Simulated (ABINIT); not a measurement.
# RbH (Fm-3m): a self-consistent loop beyond G0W0, cycle by cycle, part 3 of 4

Wanted: G0W0 and self-consistent gaps of RbH (Fm-3m), with the cost of the cycles.

ABINIT 10.8.3; LDA and many-body steps on it, plane waves. Known limits of the many-body steps: not at the basis limit; no spin-orbit coupling.

So far. Step 11 (QSGW, cycle 3): Against the cycle before, the gap moves by +0.172 eV.

The database entry behind the starting cell differs from later determinations by our own check (0.1 to 0.3 % short, probably kX units), so it need not match the best structure at ambient conditions.

## 14. QSGW, cycle 4

This step: QSGW on LDA, plane waves, norm-conserving pseudopotentials.

The input, run.abi:

```
acell 3*1.0 Angstrom
rprim 
  -0.000000000000 3.018500000000 3.018500000000
  3.018500000000 -0.000000000000 3.018500000000
  3.018500000000 3.018500000000 0.000000000000
ntypat 2
znucl 37 1
natom 2
typat 1 2
xred 
  0.000000000000 0.000000000000 0.000000000000
  0.500000000000 0.500000000000 0.500000000000
pp_dirpath "pseudos"
pseudos "Rb.upf, H.upf"
ecut 31
ngkpt 4 4 4
nshiftk 1
shiftk 0 0 0
kptopt 1
chksymbreak 0
istwfk *1
occopt 1
irdwfk 1
optdriver 4
nband 36
gwcalctyp 28
ecutsigx 31
symsigma 0
nkptgw 8
kptgw 
  0.0000000000 0.0000000000 0.0000000000
  0.2500000000 0.0000000000 0.0000000000
  0.5000000000 0.0000000000 0.0000000000
  0.2500000000 0.2500000000 0.0000000000
  0.5000000000 0.2500000000 0.0000000000
  -0.2500000000 0.2500000000 0.0000000000
  0.5000000000 0.5000000000 0.0000000000
  -0.2500000000 0.5000000000 0.2500000000
bdgw 
  1 11
  1 11
  1 11
  1 11
  1 11
  1 11
  1 11
  1 11
ecuteps 3.2
irdscr 1
ppmodel 1
irdqps 1
rhoqpmix 0.3
indata_prefix "in"
outdata_prefix "out"
tmpdata_prefix "tmp"
```

Launch:

```
$ OMP_NUM_THREADS=1 mpirun -n 4 abinit run.abi > log
```

The program printed:

```text
.Version 10.8.3 of ABINIT. v10.8.2 released Aug 2026.

 Symmetries : space group Fm -3 m (#225); Bravais cF (face-center cubic)
[... echo of the input left out ...]
== DATASET  1 ==================================================================
-   mpi_nproc: 4, omp_nthreads: 1 (-1 if OMP is not activated)

--- !DatasetInfo
iteration_state: {dtset: 1, }
dimensions: {natom: 2, nkpt: 8, mband: 36, nsppol: 1, nspinor: 1, nspden: 1, mpw: 3119, }
cutoff_energies: {ecut:  31.0, pawecutdg:  -1.0, }
[...]
.  kptgw no:  3; Maximum DeltaE = (  -2.019   0.031) for band index:  1
[...]
.  kptgw no:  7; Maximum DeltaE = (  -1.382   0.204) for band index:  1
.  kptgw no:  8; Maximum DeltaE = (   0.711   0.022) for band index:  1

== END DATASET(S) ==============================================================
================================================================================

 -outvars: echo values of variables after computation  --------
           etotal      0.0000000000E+00
            nband          36
             nkpt           8
          spgroup         225
 [... the other variables as echoed above ...]

 Calculation completed.
```

It took 34 s on 4 MPI ranks of Intel Xeon Platinum 8488C (Sapphire Rapids), shared host; peak memory 1.1 GiB; 2.2 min of CPU time.

Numbers from this step:

```
quasiparticle gap on the mesh                         : 6.432 eV
gap of the density functional on the mesh             : 2.536 eV
k of the valence top                                  : 0.5, 0, 0
k of the conduction bottom                            : 0.5, 0, 0
least direct quasiparticle gap on the computed points : 6.432 eV
```

Against the cycle before, the gap moves by −0.020 eV.

## 15. Screening, 4×4×4 mesh, 36 bands, screening to 87.1 eV

This step: RPA screening on LDA, plane waves, norm-conserving pseudopotentials.

The input, run.abi:

```
acell 3*1.0 Angstrom
rprim 
  -0.000000000000 3.018500000000 3.018500000000
  3.018500000000 -0.000000000000 3.018500000000
  3.018500000000 3.018500000000 0.000000000000
ntypat 2
znucl 37 1
natom 2
typat 1 2
xred 
  0.000000000000 0.000000000000 0.000000000000
  0.500000000000 0.500000000000 0.500000000000
pp_dirpath "pseudos"
pseudos "Rb.upf, H.upf"
ecut 31
ngkpt 4 4 4
nshiftk 1
shiftk 0 0 0
kptopt 1
chksymbreak 0
istwfk *1
occopt 1
irdwfk 1
optdriver 3
nband 36
ecuteps 3.2
inclvkb 2
awtr 1
symchi 1
gwcalctyp 28
mbpt_sciss 4.035 eV
nqptdm 1
qptdm 
  0 0 0
indata_prefix "in"
outdata_prefix "out"
tmpdata_prefix "tmp"
```

The program printed:

```text
.Version 10.8.3 of ABINIT. v10.8.2 released Aug 2026.

 Symmetries : space group Fm -3 m (#225); Bravais cF (face-center cubic)
[... echo of the input left out ...]
== DATASET  1 ==================================================================
-   mpi_nproc: 4, omp_nthreads: 1 (-1 if OMP is not activated)

--- !DatasetInfo
iteration_state: {dtset: 1, }
dimensions: {natom: 2, nkpt: 8, mband: 36, nsppol: 1, nspinor: 1, nspden: 1, mpw: 3119, }
cutoff_energies: {ecut:  31.0, pawecutdg:  -1.0, }
[...]
[... chi0 elements left out ...]
 For q-point:  0.000010 0.000020 0.000030
  dielectric constant =   2.1598
  dielectric constant without local fields =   2.3741

  Average fulfillment of the sum rule on Im[epsilon] for q-point    1 :     74.33  [%]
[... wings left out ...]
== END DATASET(S) ==============================================================
================================================================================

 -outvars: echo values of variables after computation  --------
           etotal      0.0000000000E+00
            nband          36
             nkpt           8
          spgroup         225
 [... the other variables as echoed above ...]

 Calculation completed.
```

Elapsed: 2.3 s, on 4 MPI ranks; peak memory 0.13 GiB.

Numbers from this step:

```yaml
eps_infinity_with_local_fields_on_this_mesh_along_the_program_s_q_direction: 2.160
the_same_without_local_fields: 2.374
plasma_frequency: 15.83 eV
plane_waves_in_the_screening_matrix: 113
```

This screening uses the functional's bands under a rigid shift, the mean opening of the cycle before.

## 16. Screening, 4×4×4 mesh, 36 bands, screening to 87.1 eV

This step: RPA screening on LDA from quasiparticle energies and orbitals, plane waves, norm-conserving pseudopotentials.

Changes to run.abi since step 15:

```diff
@@ -29,7 +29,13 @@
 symchi 1
+irdqps 1
 gwcalctyp 28
-mbpt_sciss 4.035 eV
-nqptdm 1
+nqptdm 7
 qptdm 
-  0 0 0
+  0.2500000000 0.0000000000 0.0000000000
+  0.5000000000 0.0000000000 0.0000000000
+  0.2500000000 0.2500000000 0.0000000000
+  0.5000000000 0.2500000000 0.0000000000
+  -0.2500000000 0.2500000000 0.0000000000
+  0.5000000000 0.5000000000 0.0000000000
+  -0.2500000000 0.5000000000 0.2500000000
 indata_prefix "in"
```

The input, mrgscr.stdin:

```
2
merged
q0_SCR
out_SCR
1
```

Launch:

```
$ OMP_NUM_THREADS=1 mpirun -n 4 abinit run.abi > log; mrgscr < mrgscr.stdin
```

The program printed:

```text
.Version 10.8.3 of ABINIT. v10.8.2 released Aug 2026.

 Symmetries : space group Fm -3 m (#225); Bravais cF (face-center cubic)
[... echo of the input left out ...]
== DATASET  1 ==================================================================
-   mpi_nproc: 4, omp_nthreads: 1 (-1 if OMP is not activated)

--- !DatasetInfo
iteration_state: {dtset: 1, }
dimensions: {natom: 2, nkpt: 8, mband: 36, nsppol: 1, nspinor: 1, nspden: 1, mpw: 3119, }
cutoff_energies: {ecut:  31.0, pawecutdg:  -1.0, }
[...]
q-point number  1        q = ( 0.250000, 0.000000, 0.000000) [r.l.u.]
--------------------------------------------------------------------------------
[... chi0 elements left out ...]
  Average fulfillment of the sum rule on Im[epsilon] for q-point    2 :    105.74  [%]

--------------------------------------------------------------------------------
  q-point number  2        q = ( 0.500000, 0.000000, 0.000000) [r.l.u.]
--------------------------------------------------------------------------------
[... chi0 elements left out ...]
  Average fulfillment of the sum rule on Im[epsilon] for q-point    3 :     92.72  [%]

 [... 5 further q-points ...]
```

The job ended after 4 s (4 MPI ranks; peak memory 0.47 GiB).

This step gave:

| Property | Result |
| --- | --- |
| plasma frequency | 15.83 eV |
| plane waves in the screening matrix | 113 |

This screening reads the quasiparticle levels of the cycle before.

## 17. QSGW, cycle 5

This step: QSGW on LDA, plane waves, norm-conserving pseudopotentials.

Changes to run.abi since step 16:

```diff
@@ -23,12 +23,10 @@
 irdwfk 1
-optdriver 3
+optdriver 4
 nband 36
-ecuteps 3.2
-inclvkb 2
-awtr 1
-symchi 1
-irdqps 1
 gwcalctyp 28
-nqptdm 7
-qptdm 
+ecutsigx 31
+symsigma 0
+nkptgw 8
+kptgw 
+  0.0000000000 0.0000000000 0.0000000000
   0.2500000000 0.0000000000 0.0000000000
@@ -40,2 +38,16 @@
   -0.2500000000 0.5000000000 0.2500000000
+bdgw 
+  1 11
+  1 11
+  1 11
+  1 11
+  1 11
+  1 11
+  1 11
+  1 11
+ecuteps 3.2
+irdscr 1
+ppmodel 1
+irdqps 1
+rhoqpmix 0.3
 indata_prefix "in"
```

Launch:

```
$ OMP_NUM_THREADS=1 mpirun -n 4 abinit run.abi > log
```

The program printed:

```text
.Version 10.8.3 of ABINIT. v10.8.2 released Aug 2026.

 Symmetries : space group Fm -3 m (#225); Bravais cF (face-center cubic)
[... echo of the input left out ...]
== DATASET  1 ==================================================================
-   mpi_nproc: 4, omp_nthreads: 1 (-1 if OMP is not activated)

--- !DatasetInfo
iteration_state: {dtset: 1, }
dimensions: {natom: 2, nkpt: 8, mband: 36, nsppol: 1, nspinor: 1, nspden: 1, mpw: 3119, }
cutoff_energies: {ecut:  31.0, pawecutdg:  -1.0, }
[...]
.  kptgw no:  3; Maximum DeltaE = (   1.168   0.182) for band index:  1
[...]
.  kptgw no:  7; Maximum DeltaE = (   0.863   0.078) for band index:  1
.  kptgw no:  8; Maximum DeltaE = (  -0.658   0.085) for band index:  1

== END DATASET(S) ==============================================================
================================================================================

 -outvars: echo values of variables after computation  --------
           etotal      0.0000000000E+00
            nband          36
             nkpt           8
          spgroup         225
 [... the other variables as echoed above ...]

 Calculation completed.
```

The job ended after 34 s (4 MPI ranks; peak memory 1.1 GiB).

Numbers from this step:

```yaml
quasiparticle_gap_on_the_mesh: 6.360 eV
gap_of_the_density_functional_on_the_mesh: 2.536 eV
k_of_the_valence_top: 0.5, 0, 0
k_of_the_conduction_bottom: 0.5, 0, 0
least_direct_quasiparticle_gap_on_the_computed_points: 6.360 eV
```

Against the cycle before, the gap moves by −0.072 eV.

## 18. Screening, 4×4×4 mesh, 36 bands, screening to 87.1 eV

This step: RPA screening on LDA, plane waves, norm-conserving pseudopotentials.

The input, run.abi:

```
acell 3*1.0 Angstrom
rprim 
  -0.000000000000 3.018500000000 3.018500000000
  3.018500000000 -0.000000000000 3.018500000000
  3.018500000000 3.018500000000 0.000000000000
ntypat 2
znucl 37 1
natom 2
typat 1 2
xred 
  0.000000000000 0.000000000000 0.000000000000
  0.500000000000 0.500000000000 0.500000000000
pp_dirpath "pseudos"
pseudos "Rb.upf, H.upf"
ecut 31
ngkpt 4 4 4
nshiftk 1
shiftk 0 0 0
kptopt 1
chksymbreak 0
istwfk *1
occopt 1
irdwfk 1
optdriver 3
nband 36
ecuteps 3.2
inclvkb 2
awtr 1
symchi 1
gwcalctyp 28
mbpt_sciss 3.982 eV
nqptdm 1
qptdm 
  0 0 0
indata_prefix "in"
outdata_prefix "out"
tmpdata_prefix "tmp"
```

The program printed:

```text
.Version 10.8.3 of ABINIT. v10.8.2 released Aug 2026.

 Symmetries : space group Fm -3 m (#225); Bravais cF (face-center cubic)
[... echo of the input left out ...]
== DATASET  1 ==================================================================
-   mpi_nproc: 4, omp_nthreads: 1 (-1 if OMP is not activated)

--- !DatasetInfo
iteration_state: {dtset: 1, }
dimensions: {natom: 2, nkpt: 8, mband: 36, nsppol: 1, nspinor: 1, nspden: 1, mpw: 3119, }
cutoff_energies: {ecut:  31.0, pawecutdg:  -1.0, }
[...]
[... chi0 elements left out ...]
 For q-point:  0.000010 0.000020 0.000030
  dielectric constant =   2.1651
  dielectric constant without local fields =   2.3808

  Average fulfillment of the sum rule on Im[epsilon] for q-point    1 :     74.19  [%]
[... wings left out ...]
== END DATASET(S) ==============================================================
================================================================================

 -outvars: echo values of variables after computation  --------
           etotal      0.0000000000E+00
            nband          36
             nkpt           8
          spgroup         225
 [... the other variables as echoed above ...]

 Calculation completed.
```

It took 2.2 s on 4 MPI ranks; peak memory 0.13 GiB.

Numbers from this step:

```
ε∞ with local fields, on this mesh, along the program's q direction : 2.165
the same without local fields                                       : 2.381
plasma frequency                                                    : 15.83 eV
plane waves in the screening matrix                                 : 113
```

This screening uses the functional's bands under a rigid shift, the mean opening of the cycle before.

## 19. Screening, 4×4×4 mesh, 36 bands, screening to 87.1 eV

This step: RPA screening on LDA from quasiparticle energies and orbitals, plane waves, norm-conserving pseudopotentials.

Changes to run.abi since step 18:

```diff
@@ -29,7 +29,13 @@
 symchi 1
+irdqps 1
 gwcalctyp 28
-mbpt_sciss 3.982 eV
-nqptdm 1
+nqptdm 7
 qptdm 
-  0 0 0
+  0.2500000000 0.0000000000 0.0000000000
+  0.5000000000 0.0000000000 0.0000000000
+  0.2500000000 0.2500000000 0.0000000000
+  0.5000000000 0.2500000000 0.0000000000
+  -0.2500000000 0.2500000000 0.0000000000
+  0.5000000000 0.5000000000 0.0000000000
+  -0.2500000000 0.5000000000 0.2500000000
 indata_prefix "in"
```

mrgscr.stdin is that of step 16.

Launch:

```
$ OMP_NUM_THREADS=1 mpirun -n 4 abinit run.abi > log; mrgscr < mrgscr.stdin
```

The program printed:

```text
.Version 10.8.3 of ABINIT. v10.8.2 released Aug 2026.

 Symmetries : space group Fm -3 m (#225); Bravais cF (face-center cubic)
[... echo of the input left out ...]
== DATASET  1 ==================================================================
-   mpi_nproc: 4, omp_nthreads: 1 (-1 if OMP is not activated)

--- !DatasetInfo
iteration_state: {dtset: 1, }
dimensions: {natom: 2, nkpt: 8, mband: 36, nsppol: 1, nspinor: 1, nspden: 1, mpw: 3119, }
cutoff_energies: {ecut:  31.0, pawecutdg:  -1.0, }
[...]
q-point number  1        q = ( 0.250000, 0.000000, 0.000000) [r.l.u.]
--------------------------------------------------------------------------------
[... chi0 elements left out ...]
  Average fulfillment of the sum rule on Im[epsilon] for q-point    2 :    105.75  [%]

--------------------------------------------------------------------------------
  q-point number  2        q = ( 0.500000, 0.000000, 0.000000) [r.l.u.]
--------------------------------------------------------------------------------
[... chi0 elements left out ...]
  Average fulfillment of the sum rule on Im[epsilon] for q-point    3 :     92.70  [%]

 [... 5 further q-points ...]
```

The job ended after 4 s (4 MPI ranks; peak memory 0.47 GiB).

Numbers from this step:

```
plasma frequency                    : 15.83 eV
plane waves in the screening matrix : 113
```

This screening reads the quasiparticle levels of the cycle before.

## 20. QSGW, cycle 6

This step: QSGW on LDA, plane waves, norm-conserving pseudopotentials.

Changes to run.abi since step 19:

```diff
@@ -23,12 +23,10 @@
 irdwfk 1
-optdriver 3
+optdriver 4
 nband 36
-ecuteps 3.2
-inclvkb 2
-awtr 1
-symchi 1
-irdqps 1
 gwcalctyp 28
-nqptdm 7
-qptdm 
+ecutsigx 31
+symsigma 0
+nkptgw 8
+kptgw 
+  0.0000000000 0.0000000000 0.0000000000
   0.2500000000 0.0000000000 0.0000000000
@@ -40,2 +38,16 @@
   -0.2500000000 0.5000000000 0.2500000000
+bdgw 
+  1 11
+  1 11
+  1 11
+  1 11
+  1 11
+  1 11
+  1 11
+  1 11
+ecuteps 3.2
+irdscr 1
+ppmodel 1
+irdqps 1
+rhoqpmix 0.3
 indata_prefix "in"
```

Launch:

```
$ OMP_NUM_THREADS=1 mpirun -n 4 abinit run.abi > log
```

The program printed:

```text
.Version 10.8.3 of ABINIT. v10.8.2 released Aug 2026.

 Symmetries : space group Fm -3 m (#225); Bravais cF (face-center cubic)
[... echo of the input left out ...]
== DATASET  1 ==================================================================
-   mpi_nproc: 4, omp_nthreads: 1 (-1 if OMP is not activated)

--- !DatasetInfo
iteration_state: {dtset: 1, }
dimensions: {natom: 2, nkpt: 8, mband: 36, nsppol: 1, nspinor: 1, nspden: 1, mpw: 3119, }
cutoff_energies: {ecut:  31.0, pawecutdg:  -1.0, }
[...]
.  kptgw no:  3; Maximum DeltaE = (  -0.827   0.172) for band index:  1
[...]
.  kptgw no:  7; Maximum DeltaE = (  -0.619   0.245) for band index:  1
.  kptgw no:  8; Maximum DeltaE = (   0.633   0.034) for band index:  1

== END DATASET(S) ==============================================================
================================================================================

 -outvars: echo values of variables after computation  --------
           etotal      0.0000000000E+00
            nband          36
             nkpt           8
          spgroup         225
 [... the other variables as echoed above ...]

 Calculation completed.
```

Run time: 33 s. Hardware: 4 MPI ranks; peak memory 1.1 GiB; 2.2 min of CPU time.

This step gave:

| Property | Result |
| --- | --- |
| quasiparticle gap on the mesh | 6.291 eV |
| gap of the density functional on the mesh | 2.536 eV |
| k of the valence top | 0.5, 0, 0 |
| k of the conduction bottom | 0.5, 0, 0 |
| least direct quasiparticle gap on the computed points | 6.291 eV |

Against the cycle before, the gap moves by −0.069 eV.

## 21. Screening, 4×4×4 mesh, 36 bands, screening to 87.1 eV

This step: RPA screening on LDA, plane waves, norm-conserving pseudopotentials.

The input, run.abi:

```
acell 3*1.0 Angstrom
rprim 
  -0.000000000000 3.018500000000 3.018500000000
  3.018500000000 -0.000000000000 3.018500000000
  3.018500000000 3.018500000000 0.000000000000
ntypat 2
znucl 37 1
natom 2
typat 1 2
xred 
  0.000000000000 0.000000000000 0.000000000000
  0.500000000000 0.500000000000 0.500000000000
pp_dirpath "pseudos"
pseudos "Rb.upf, H.upf"
ecut 31
ngkpt 4 4 4
nshiftk 1
shiftk 0 0 0
kptopt 1
chksymbreak 0
istwfk *1
occopt 1
irdwfk 1
optdriver 3
nband 36
ecuteps 3.2
inclvkb 2
awtr 1
symchi 1
gwcalctyp 28
mbpt_sciss 3.926 eV
nqptdm 1
qptdm 
  0 0 0
indata_prefix "in"
outdata_prefix "out"
tmpdata_prefix "tmp"
```

The program printed:

```text
.Version 10.8.3 of ABINIT. v10.8.2 released Aug 2026.

 Symmetries : space group Fm -3 m (#225); Bravais cF (face-center cubic)
[... echo of the input left out ...]
== DATASET  1 ==================================================================
-   mpi_nproc: 4, omp_nthreads: 1 (-1 if OMP is not activated)

--- !DatasetInfo
iteration_state: {dtset: 1, }
dimensions: {natom: 2, nkpt: 8, mband: 36, nsppol: 1, nspinor: 1, nspden: 1, mpw: 3119, }
cutoff_energies: {ecut:  31.0, pawecutdg:  -1.0, }
[...]
[... chi0 elements left out ...]
 For q-point:  0.000010 0.000020 0.000030
  dielectric constant =   2.1708
  dielectric constant without local fields =   2.3880

  Average fulfillment of the sum rule on Im[epsilon] for q-point    1 :     74.05  [%]
[... wings left out ...]
== END DATASET(S) ==============================================================
================================================================================

 -outvars: echo values of variables after computation  --------
           etotal      0.0000000000E+00
            nband          36
             nkpt           8
          spgroup         225
 [... the other variables as echoed above ...]

 Calculation completed.
```

Elapsed: 2.2 s, on 4 MPI ranks; peak memory 0.13 GiB.

This step gave:

```
ε∞ with local fields, on this mesh, along the program's q direction : 2.171
the same without local fields                                       : 2.388
plasma frequency                                                    : 15.83 eV
plane waves in the screening matrix                                 : 113
```

This screening uses the functional's bands under a rigid shift, the mean opening of the cycle before.

(Continued in part 4 of 4.)

[Paths, hosts, dates, memory and timing lines, banners, echoed tables and standing remarks are left out of the program output.]

[Logs are printed without paths, hosts, clocks, repeated set-up lines and the standing remarks that a program may print on its own settings, such as how far it seeks lower states.]

[Runs of the session that timed out or met a known fault of the program may be left out.]

[Hosts, paths, dates, database ids (printed as entryN), source tags and the programs' standing remarks are cut or masked in the printed files.]

[G0W0 gaps are taken among the corrected bands and points alone; a level outside them can change the order at an edge.]

[Where the unnamed code stands beside ABINIT at settings called matched, ABINIT's density can come from a denser mesh and the files from another edition; pairs whose starting gaps differed by over 0.03 eV were left out, so agreement reads better than it is.]
